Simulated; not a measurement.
## Screening in SrZrS3 (Pnma)

Wanted: ε∞ of SrZrS3 (Pnma) from perturbation theory, a sum over states and the RPA step of G0W0, with cost.

Program: an electronic-structure code. Level of theory: linear response on LDA, plane waves, PAW. Results are calculated unless marked as measured.

## Step 1: Set-up

It takes space group Pnma (No. 62, orthorhombic). Conventional cell: a = 8.504 Å, b = 3.820 Å, c = 13.917 Å, α = 90.00°, β = 90.00°, γ = 90.00°. Nearest to Sr lie 9 S at 3.03 to 3.75 Å. Nearest to Zr lie 6 S at 2.45 to 2.62 Å. Nearest to S lie 2 Zr at 2.56 Å and 3 Sr at 3.11 to 3.35 Å. Nearest to S lie 1 Zr at 2.45 Å and 4 Sr at 3.03 to 3.08 Å. Nearest to S lie 3 Zr at 2.58 to 2.62 Å and 2 Sr at 3.05 to 3.75 Å. Farther neighbours and most contacts between anions are not listed.

Geometry: measured lattice cell, ions relaxed with LDA; the structure entry is the Materials Project's. The runs that relaxed it are not among those shown. The default PAW set here is soft_2. Its files were made with PBE.

## Step 2: Response to a homogeneous field

The response to a uniform field gives ε∞, a yardstick for the screening that GW builds on its mesh.

This step: dielectric response by perturbation theory, LDA, plane waves, PAW.

input.yaml reads:

```yaml
crystal:
  lattice:
    - [8.504, 0.0, 0.0]
    - [0.0, 3.82, 0.0]
    - [0.0, 0.0, 13.917]
  atoms:
    - { symbol: Sr, position: [0.0639569383, 0.25, 0.1809669861] }
    - { symbol: Sr, position: [0.9360430617, 0.75, 0.8190330139] }
    - { symbol: Sr, position: [0.5639569383, 0.25, 0.3190330139] }
    - { symbol: Sr, position: [0.4360430617, 0.75, 0.6809669861] }
    - { symbol: Zr, position: [0.6733195468, 0.75, 0.0554089213] }
    - { symbol: Zr, position: [0.1733195468, 0.75, 0.4445910787] }
    - { symbol: Zr, position: [0.8266804532, 0.25, 0.5554089213] }
    - { symbol: Zr, position: [0.3266804532, 0.25, 0.9445910787] }
    - { symbol: S, position: [0.6626736242, 0.75, 0.4842720432] }
    - { symbol: S, position: [0.2073510717, 0.25, 0.7845789962] }
    - { symbol: S, position: [0.4866046753, 0.25, 0.1053468256] }
    - { symbol: S, position: [0.9866046753, 0.25, 0.3946531744] }
    - { symbol: S, position: [0.3373263758, 0.25, 0.5157279568] }
    - { symbol: S, position: [0.0133953247, 0.75, 0.6053468256] }
    - { symbol: S, position: [0.1626736242, 0.75, 0.0157279568] }
    - { symbol: S, position: [0.7073510717, 0.25, 0.7154210038] }
    - { symbol: S, position: [0.2926489283, 0.75, 0.2845789962] }
    - { symbol: S, position: [0.7926489283, 0.75, 0.2154210038] }
    - { symbol: S, position: [0.8373263758, 0.25, 0.9842720432] }
    - { symbol: S, position: [0.5133953247, 0.75, 0.8946531744] }
kpoints:
  mp_grid: { grid: [4, 6, 2] }
hamiltonian:
  xc: lda
scf:
  occupations: { method: fixed }
dielectric: {}
```

Started as:

```bash
dft run input.yaml --threads 32 --pin off --max-ram 129024MiB --backend cuda --events-out ev --progress --plain --runs-dir out --devices 1 --max-vram 157GiB  # rebuilt from the run's record
```

Numbers of over 12 decimals in the logs are rounded to 6 here.

Log:

```text
GPUs: using 1 of 1 available (devices: 1).
Engine: dft, aarch64-unknown-linux-gnu
Pseudopotentials: kind: paw
Pseudopotential: Sr, paw, valence charge 10, recommended cutoff 420 eV (normal), Sr.paw
Pseudopotential: Zr, paw, valence charge 12, recommended cutoff 420 eV (normal), Zr.paw
Pseudopotential: S, paw, valence charge 6, recommended cutoff 420 eV (normal), S.paw
Functional definition: SPW92
  exchange = slater_x
  correlation = pw_c
[...]
Crystal: 20 atoms, lattice volume = 452.098 Å³
Basis set: ecut = 420 eV, 8843 PW (Γ), exchange–correlation on 120×60×192 points (8 copies of the dense FFT grid, shifted against one another)
Bands: 100, of which v1, the nominal top of the filled ones, is band 80 counted from 1 (79 counted from 0)
Symmetry: 8 space group operations
k-points: 28 of 48 (irreducible under 1 space group operation, time reversal used)
Non-local potential: Sr, projectors of the file, l = 0: 3, l = 1: 2, l = 2: 2
Non-local potential: Zr, projectors of the file, l = 0: 3, l = 1: 2, l = 2: 2, l = 3: 2
Non-local potential: S, projectors of the file, l = 0: 2, l = 1: 2, l = 2: 2
PAW form: soft (Blöchl's): semilocal exchange-correlation on the pseudo side does not see the compensation charge
PAW frozen core: Sr, regenerated for the run's functional, and the local potential with it (the file was generated under x = pbe(κ = 0.804, μ = 0.219515), c = pbe(β = 0.066725))
PAW frozen core: Zr, regenerated for the run's functional, and the local potential with it (the file was generated under x = pbe(κ = 0.804, μ = 0.219515), c = pbe(β = 0.066725))
PAW frozen core: S, regenerated for the run's functional, and the local potential with it (the file was generated under x = pbe(κ = 0.804, μ = 0.219515), c = pbe(β = 0.066725))
PAW one-centre angular grid: Sr, 110 points (default); XC on 64 Gauss nodes
PAW one-centre angular grid: Zr, 590 points (default); XC on 64 Gauss nodes
PAW one-centre angular grid: S, 110 points (default); XC on 64 Gauss nodes
Initial density: superposition of atomic densities (neutral atoms: chi_scale 0, normalization atom), corrected by the library's trained network
Initial wavefunctions: pseudopotential atomic-orbital guess
[...]
Functional: x = slater, c = lda
SCF iter   1: F=—  HF=-40559.202574 eV  |F-HF|=—  |Δ(HF+E_count)|=         —  Δρ=6.18e-3  dr2=2.00e-1  ethr=1.77e-3  ⟨swp⟩=5.0  Hψ=10816  notcnv=0  defer=476
preconditioner: auto → Resta (q_TF=auto, 2.295 Å⁻¹)  ε∞=4.7  [insulator: Δε(μ)=0.291 eV  Ē_g=9.990 eV  n_scr=102 (ndim 8)  ℏωp=19.1 eV  f_vac=0.000  ε∞_Penn≈4.7]
SCF iter   2: F=—  HF=-40559.164381 eV  |F-HF|=—  |Δ(HF+E_count)|=   3.82e-2  Δρ=2.94e-3  dr2=3.52e-2  ethr=1.25e-4  ⟨swp⟩=2.0  Hψ=4242  notcnv=0  defer=500
[...]
SCF iter  10: F=-40559.154456 eV  HF=-40559.154456 eV  |F-HF|=6.55e-11  |Δ(HF+E_count)|=  2.18e-11  Δρ=1.18e-7  dr2=8.67e-11  ethr=1.00e-12  ⟨swp⟩=13.7  Hψ=15360  notcnv=0
SCF 1 converged in 10 iterations: F = -40559.154456 eV  dr2 = 8.67e-11
  greatest PAW one-centre occupation: 0.997 electrons in one spin orbital (limit 2), on the Zr atom at site 7 (counted from 0), in its partial waves of l = 0
the response reads at least the filled bands of the reference SCF and the lowest empty band at each k-point, and that SCF's band table does not vouch for those bands. The notice of the band table in this run's record says why
[...]
DFPT response loops at Γ: preconditioner auto → Resta (q_TF=auto, 2.295 Å⁻¹)  ε∞=12.6 (no band partly filled); β = 1.00, the filter's whole step (`scf.mixing.beta` (0.50) is not read by the response loops at its default; to damp them type it under 1.00, their step now; it binds the ground state too); Broyden in place of MSR1
── the response to a field inside a basis, on 6×14×4 k-points: an SCF that follows is theirs, and a resumed run solves both again ──
[...]
Bands: 81, of which v1, the nominal top of the filled ones, is band 80 counted from 1 (79 counted from 0)
k-points: 42 of 336
[...]
Eigensolver: Dense (42 Hₖ)
SCF iter   1: F=—  HF=-40558.903054 eV  |F-HF|=—  |Δ(HF+E_count)|=         —  Δρ=5.09e-4  dr2=3.14e-4  ethr=1.00e-1
preconditioner: auto → Resta (q_TF=auto, 2.295 Å⁻¹)  ε∞=6.2  [insulator: Δε(μ)=0.525 eV  Ē_g=8.374 eV  n_scr=102 (ndim 8)  ℏωp=19.1 eV  f_vac=0.000  ε∞_Penn≈6.2]
SCF iter   2: F=—  HF=-40558.903054 eV  |F-HF|=—  |Δ(HF+E_count)|=   2.18e-9  Δρ=2.70e-4  dr2=9.11e-5  ethr=1.96e-7
SCF iter   3: F=—  HF=-40558.903060 eV  |F-HF|=—  |Δ(HF+E_count)|=   6.29e-6  Δρ=2.67e-5  dr2=4.51e-6  ethr=5.69e-8
SCF iter   4: F=—  HF=-40558.903060 eV  |F-HF|=—  |Δ(HF+E_count)|=   5.38e-7  Δρ=7.84e-6  dr2=3.62e-7  ethr=2.82e-9
SCF iter   5: F=-40558.903060 eV  HF=-40558.903060 eV  |F-HF|=8.43e-9  |Δ(HF+E_count)|=   1.92e-8  Δρ=2.12e-6  dr2=2.72e-8  ethr=2.26e-10
SCF 1 converged in 5 iterations: F = -40558.903060 eV  dr2 = 2.72e-8
[...]
DFPT response loops at Γ: preconditioner auto → Resta (q_TF=auto, 2.295 Å⁻¹)  ε∞=10.7 (no band partly filled); β = 1.00, the filter's whole step (`scf.mixing.beta` (0.50) is not read by the response loops at its default; to damp them type it under 1.00, their step now; it binds the ground state too); Broyden in place of MSR1
SCF converged after 10 iterations
Free energy (F): -40559.154456 eV
Harris-Foulkes:  -40559.154456 eV  (|F-HF|=6.55e-11)
Internal energy: -40559.154456 eV  (E = F + TS)
E sigma→0 (E₀):  -40559.154456 eV
Fermi energy:    7.926878 eV
--- Per-component energies (eV) ---
  E_band       = -910.737198
  E_kinetic    = 3606.657272
  E_local      = -7336.176644  (includes V_loc(G=0)·N_el)
  E_nonlocal   = 1503.102641
  E_hartree    = 2179.918909
  E_xc         = -2492.554593
  E_vxc        = -2474.360055  (∫ρ·V_xc dr)
  E_paw        = -28607.798306  (= ΣΔE_a)
  E_vpaw       = -569.798132  (= ΣTr[D̂ρ^β])
  E_aug_tail   = 0.000101  (compensation charges beyond the density's cutoff)
  E_ewald      = -9416.800351
  E_core_change = 4.496516  (= ΣΔE_core)
  E_smearing   = -0.000000  (= −TS)
  E_closure    = -0.000000  (closes the sum)
  Σ components = -40559.154456   (vs F -40559.154456, Δ=0.00e0)
--- Band table (eV; the first three rows and the last of 28) ---
[... rows of the band table ...]
--- Dielectric response (ions clamped): 3 representative field directions + reference, inside a basis on a mesh of 336 k-points (Σ response iterations 18) ---
  ε∞ (high-frequency dielectric tensor):
        7.557267     0.000000    -0.000000
        0.000000     9.695667     0.000000
       -0.000000     0.000000     7.449200
  Born effective charges Z* (e; rows j = field, columns β = displacement):
    site 0:
         2.92749    0.00000   -0.28887
         0.00000    2.20499   -0.00000
         0.51372   -0.00000    3.06995
    site 1:
         2.92749    0.00000   -0.28887
         0.00000    2.20499   -0.00000
         0.51372   -0.00000    3.06995
    site 2:
         2.92749   -0.00000    0.28887
        -0.00000    2.20499    0.00000
        -0.51372    0.00000    3.06995
    site 3:
         2.92749   -0.00000    0.28887
         0.00000    2.20499    0.00000
        -0.51372    0.00000    3.06995
    site 4:
         4.11198    0.00000    0.87504
         0.00000    7.47270    0.00000
         0.84177   -0.00000    4.10285
    site 5:
         4.11198    0.00000   -0.87504
         0.00000    7.47270   -0.00000
        -0.84177    0.00000    4.10285
    site 6:
         4.11198    0.00000   -0.87504
         0.00000    7.47270   -0.00000
        -0.84177    0.00000    4.10285
    site 7:
         4.11198    0.00000    0.87504
         0.00000    7.47270    0.00000
         0.84177    0.00000    4.10285
    site 8:
        -2.21596   -0.00000   -0.73888
        -0.00000   -4.29796    0.00000
        -0.69140   -0.00000   -1.82799
    site 9:
        -2.44839   -0.00000   -0.60315
         0.00000   -1.87574    0.00000
        -0.62128   -0.00000   -3.12115
    site 10:
        -2.37512   -0.00000   -0.36482
         0.00000   -3.50399    0.00000
        -0.49135    0.00000   -2.22366
    site 11:
        -2.37512   -0.00000    0.36482
         0.00000   -3.50399   -0.00000
         0.49135   -0.00000   -2.22366
    site 12:
        -2.21596   -0.00000   -0.73888
[...]
site 13:
[...]
site 14:
[...]
site 15:
[...]
site 16:
        -2.44839    0.00000    0.60315
         0.00000   -1.87574   -0.00000
         0.62128   -0.00000   -3.12115
    site 17:
        -2.44839   -0.00000   -0.60315
         0.00000   -1.87574    0.00000
        -0.62128    0.00000   -3.12115
    site 18:
        -2.21596   -0.00000    0.73888
        -0.00000   -4.29796   -0.00000
         0.69140    0.00000   -1.82799
    site 19:
        -2.37512    0.00000   -0.36482
         0.00000   -3.50399    0.00000
        -0.49135    0.00000   -2.22366
  Z* charge neutrality: 8.831e-3 e pre-enforcement
  solved inside a basis spanned on kpoints, on 6×14×4 k-points, taken by the longest dipole's decay: ε∞ is read to err by 5.8e-2, Z* by 8.3e-2 e (field_mesh: kpoints solves on kpoints); Z* is corrected for what the basis lacks
```

The job ended after 14 s (1 × NVIDIA GB200 with 32 threads of Arm Neoverse V2, shared host; peak memory 8.4 GiB; 3.5 min of CPU time).

In the SCF lines HF is the Harris–Foulkes energy and dr2 the Hartree energy of the density residual, in eV; the loop may stop once dr2 is under the threshold and the program's other checks hold. Hψ counts applications of the Hamiltonian.

This step gave:

| Quantity | Value |
| --- | --- |
| stated error of ε∞ | 0.058 |

One over ε∞ averages 0.12, well under the quarter of exact exchange in PBE0, which by this rule of thumb may open the gap too far.

High-frequency dielectric tensor:

```
7.56 0.00 0.00
0.00 9.70 0.00
0.00 0.00 7.45
```

Born effective charge (e), principal values of the symmetric part by kind of site:

```
atom  atoms with these values    low  middle   high   mean
 Sr1                        4   2.20    2.87   3.13   2.73
 Zr5                        4   3.25    4.97   7.47   5.23
  S9                        4  -4.30   -2.76  -1.28  -2.78
 S10                        4  -3.48   -2.09  -1.88  -2.48
 S11                        4  -3.50   -2.73  -1.86  -2.70
```

In full for Zr5:

```
4.11 0.00 0.88
0.00 7.47 0.00
0.84 0.00 4.10
```

## Step 3: Independent-particle spectrum

The independent-particle spectrum shows where the oscillator strength lies, before excitons and local fields.

This step: independent-particle optics on LDA, plane waves, PAW.

input.yaml: that of step 2 with these lines changed.

```diff
@@ -32,2 +32,4 @@
   occupations: { method: fixed }
-dielectric: {}
+  n_extra_bands: 309
+output:
+  optics: { e_range: [0, 25], de: 0.1, sigma: 0.2 }
```

Log:

```text
[...]
GPUs: using 1 of 1 available (devices: 1).
[...]
device memory: the entry about to start is reckoned to put 36.6 GiB on a device that reports 182.5 GiB free (of which the cap on the GPU budget leaves the run 157.0 GiB)
GPU FFT provider: cuFFT
GPU libraries: cuBLAS 13.8.1, cuFFT 12.4.0, cuSOLVER 12.3.2
GPU matrix products: emulated (plane waves: as basis.precision tells), large ones in fixed point in workspaces of 1.00 GiB
Crystal: 20 atoms, lattice volume = 452.098 Å³
Basis set: ecut = 420 eV, 8843 PW (Γ)
Bands: 389, of which v1, the nominal top of the filled ones, is band 80 counted from 1 (79 counted from 0)
Symmetry: 8 space group operations
[...]
k-points: 24 of 48
[...]
GPU buffer pool allocated for 155520 grid points (all kernels)
GPU transforms: local potential and band sums: pruned to the plane-wave sphere, on 60×25×96
[...]
SCF iter   1: F=—  HF=-40559.213345 eV  |F-HF|=—  |Δ(HF+E_count)|=         —  Δρ=6.10e-3  dr2=1.91e-1  ethr=1.77e-3  ⟨swp⟩=4.6  Hψ=32570  notcnv=0  defer=7317
[...]
SCF iter  12: F=-40559.154439 eV  HF=-40559.154439 eV  |F-HF|=1.46e-11  |Δ(HF+E_count)|=  2.91e-11  Δρ=1.81e-8  dr2=2.24e-12  ethr=1.00e-12  ⟨swp⟩=13.3  Hψ=81459  notcnv=0
SCF 1 converged in 12 iterations: F = -40559.154439 eV  dr2 = 2.24e-12
[...]
Optics k sum: 0 of 24 k-points
Optics k sum: 2 of 24 k-points
[...]
Optics k sum: 24 of 24 k-points
[...]
SCF converged after 12 iterations
Free energy (F): -40559.154439 eV
[...]
Internal energy: -40559.154439 eV  (E = F + TS)
E sigma→0 (E₀):  -40559.154439 eV
Fermi energy:    7.926877 eV
[...]
--- Band table (eV; the first three rows and the last of 24) ---
[... rows of the band table ...]
```

Run time: 11 s. Hardware: 1 × NVIDIA GB200 with 32 threads; peak memory 10 GiB.

Numbers from this step:

```
ε∞ without local fields (xx, yy, zz)                                   : 8.709, 10.47, 8.952
electrons in the f-sum (xx, yy, zz)                                    : 139.1, 139.2, 139.1
bands in the explicit sum (the static value is completed to all bands) : 389
```

The sum gives ε∞ = 8.71, 10.47 and 8.95 without local fields.

The ε₂ has structure finer than the step of the table below, so its rows give means over 0.5 eV, whole bins alone (the curve runs from 0 to 25 eV). Peaks (eV: height): xx 2.60: 8.73, 6.00: 9.29, 21.70: 1.84; yy 2.70: 17.3, 5.40: 9.08; zz 3.30: 11.8, 5.40: 10.7.

Independent particles, no local fields, Gaussian width 0.2 eV. Table of ε₂ by photon energy; means over each step:

```
photon energy (eV)      xx     yy       zz
               0.5  0.0322  0.139  0.00707
               1.0   0.133  0.561   0.0956
               1.5   0.924   1.71    0.537
               2.0    2.63   5.49     1.56
               2.5    7.48   12.5     6.21
               3.0    7.28   11.4     10.0
               3.5    6.51   6.06     10.7
               4.0    5.70   5.51     6.34
               4.5    6.10   6.77     5.09
               5.0    8.02   8.19     7.14
               5.5    8.93   8.79     10.3
               6.0    9.13   8.55     8.85
               6.5    8.41   7.60     7.83
               7.0    6.94   6.77     7.69
               7.5    6.12   5.33     6.49
               8.0    4.71   4.28     4.91
               8.5    3.54   3.61     3.81
               9.0    2.84   2.94     3.08
               9.5    2.28   2.74     2.67
              10.0    2.09   2.61     2.37
              10.5    2.11   2.44     2.08
              11.0    2.30   2.40     2.10
              11.5    2.35   2.18     2.28
              12.0    2.42   2.01     2.15
              12.5    2.30   1.84     2.04
              13.0    2.25   1.84     2.01
              13.5    1.72   1.79     1.63
              14.0    1.35   1.51     1.33
              14.5    1.08   1.04    0.939
              15.0   0.839  0.761    0.667
              15.5   0.676  0.616    0.595
              16.0   0.577  0.530    0.551
              16.5   0.491  0.484    0.487
              17.0   0.401  0.440    0.419
              17.5   0.350  0.365    0.357
              18.0   0.348  0.358    0.314
              18.5   0.339  0.419    0.282
              19.0   0.280  0.436    0.260
              19.5   0.223  0.495    0.182
              20.0   0.321  0.598    0.393
              20.5   0.599  0.813    0.792
              21.0   0.962  0.877    0.914
              21.5    1.54  0.967     1.20
              22.0    1.55   1.01     1.36
              22.5    1.08  0.887     1.18
              23.0   0.884  0.844     1.14
              23.5   0.672  0.692    0.686
              24.0   0.472  0.503    0.304
              24.5   0.336  0.368    0.314
```

The loss function has structure finer than the step of the table below, so its rows give means over 0.5 eV, whole bins alone (the curve runs from 0 to 25 eV). Peaks (eV: height): xx 17.10: 2.55, 24.60: 2.66; yy 17.20: 2.31, 24.20: 2.11; zz 17.20: 2.44, 23.90: 3.29.

Independent particles, no local fields, Gaussian width 0.2 eV. Table of loss function by photon energy; means over each step:

```
photon energy (eV)       xx       yy       zz
               0.5   4.0e-4  0.00117   8.3e-5
               1.0  0.00142  0.00403   9.9e-4
               1.5  0.00787  0.00902  0.00459
               2.0   0.0164   0.0222  0.00925
               2.5   0.0419   0.0345   0.0265
               3.0   0.0716   0.0892   0.0476
               3.5   0.0833    0.125   0.0789
               4.0   0.0855   0.0983    0.126
               4.5   0.0793   0.0855   0.0964
               5.0   0.0771   0.0901   0.0702
               5.5   0.0934    0.102   0.0829
               6.0    0.102    0.113    0.112
               6.5    0.119    0.132    0.127
               7.0    0.143    0.144    0.129
               7.5    0.154    0.173    0.143
               8.0    0.181    0.208    0.173
               8.5    0.229    0.244    0.210
               9.0    0.288    0.304    0.264
               9.5    0.378    0.344    0.315
              10.0    0.461    0.365    0.368
              10.5    0.473    0.396    0.442
              11.0    0.434    0.398    0.468
              11.5    0.426    0.433    0.430
              12.0    0.409    0.464    0.444
              12.5    0.423    0.513    0.461
              13.0    0.403    0.515    0.445
              13.5    0.448    0.501    0.473
              14.0    0.546    0.504    0.528
              14.5    0.647    0.610    0.614
              15.0    0.826    0.843    0.926
              15.5     1.13     1.22     1.33
              16.0     1.51     1.70     1.66
              16.5     1.96     2.05     2.02
              17.0     2.44     2.20     2.35
              17.5     2.18     2.01     2.31
              18.0     1.57     1.39     1.76
              18.5     1.17    0.895     1.13
              19.0    0.854    0.883    0.774
              19.5    0.406    0.658    0.326
              20.0    0.278    0.589    0.252
              20.5    0.335    0.636    0.456
              21.0    0.382    0.690    0.500
              21.5    0.420    0.718    0.516
              22.0    0.649    0.860    0.649
              22.5    0.919    0.999    0.798
              23.0     1.14     1.10    0.865
              23.5     1.51     1.40     1.36
              24.0     2.07     1.89     2.91
              24.5     2.48     1.92     1.98
```

(Part 1 of 2 ends here.)

[Paths, hosts, dates, memory and timing lines, banners, echoed tables and standing remarks are left out of the program output.]

[Logs are printed without paths, hosts, clocks, repeated set-up lines and the standing remarks that a program may print on its own settings, such as how far it seeks lower states.]

[Runs of the session that timed out or met a known fault of the program may be left out.]

[Cells called generated may have been cut or substituted from an entry of the Crystallography Open Database or the Materials Project.]

[Hosts, paths, dates, database ids (printed as entryN), source tags and the programs' standing remarks are cut or masked in the printed files.]
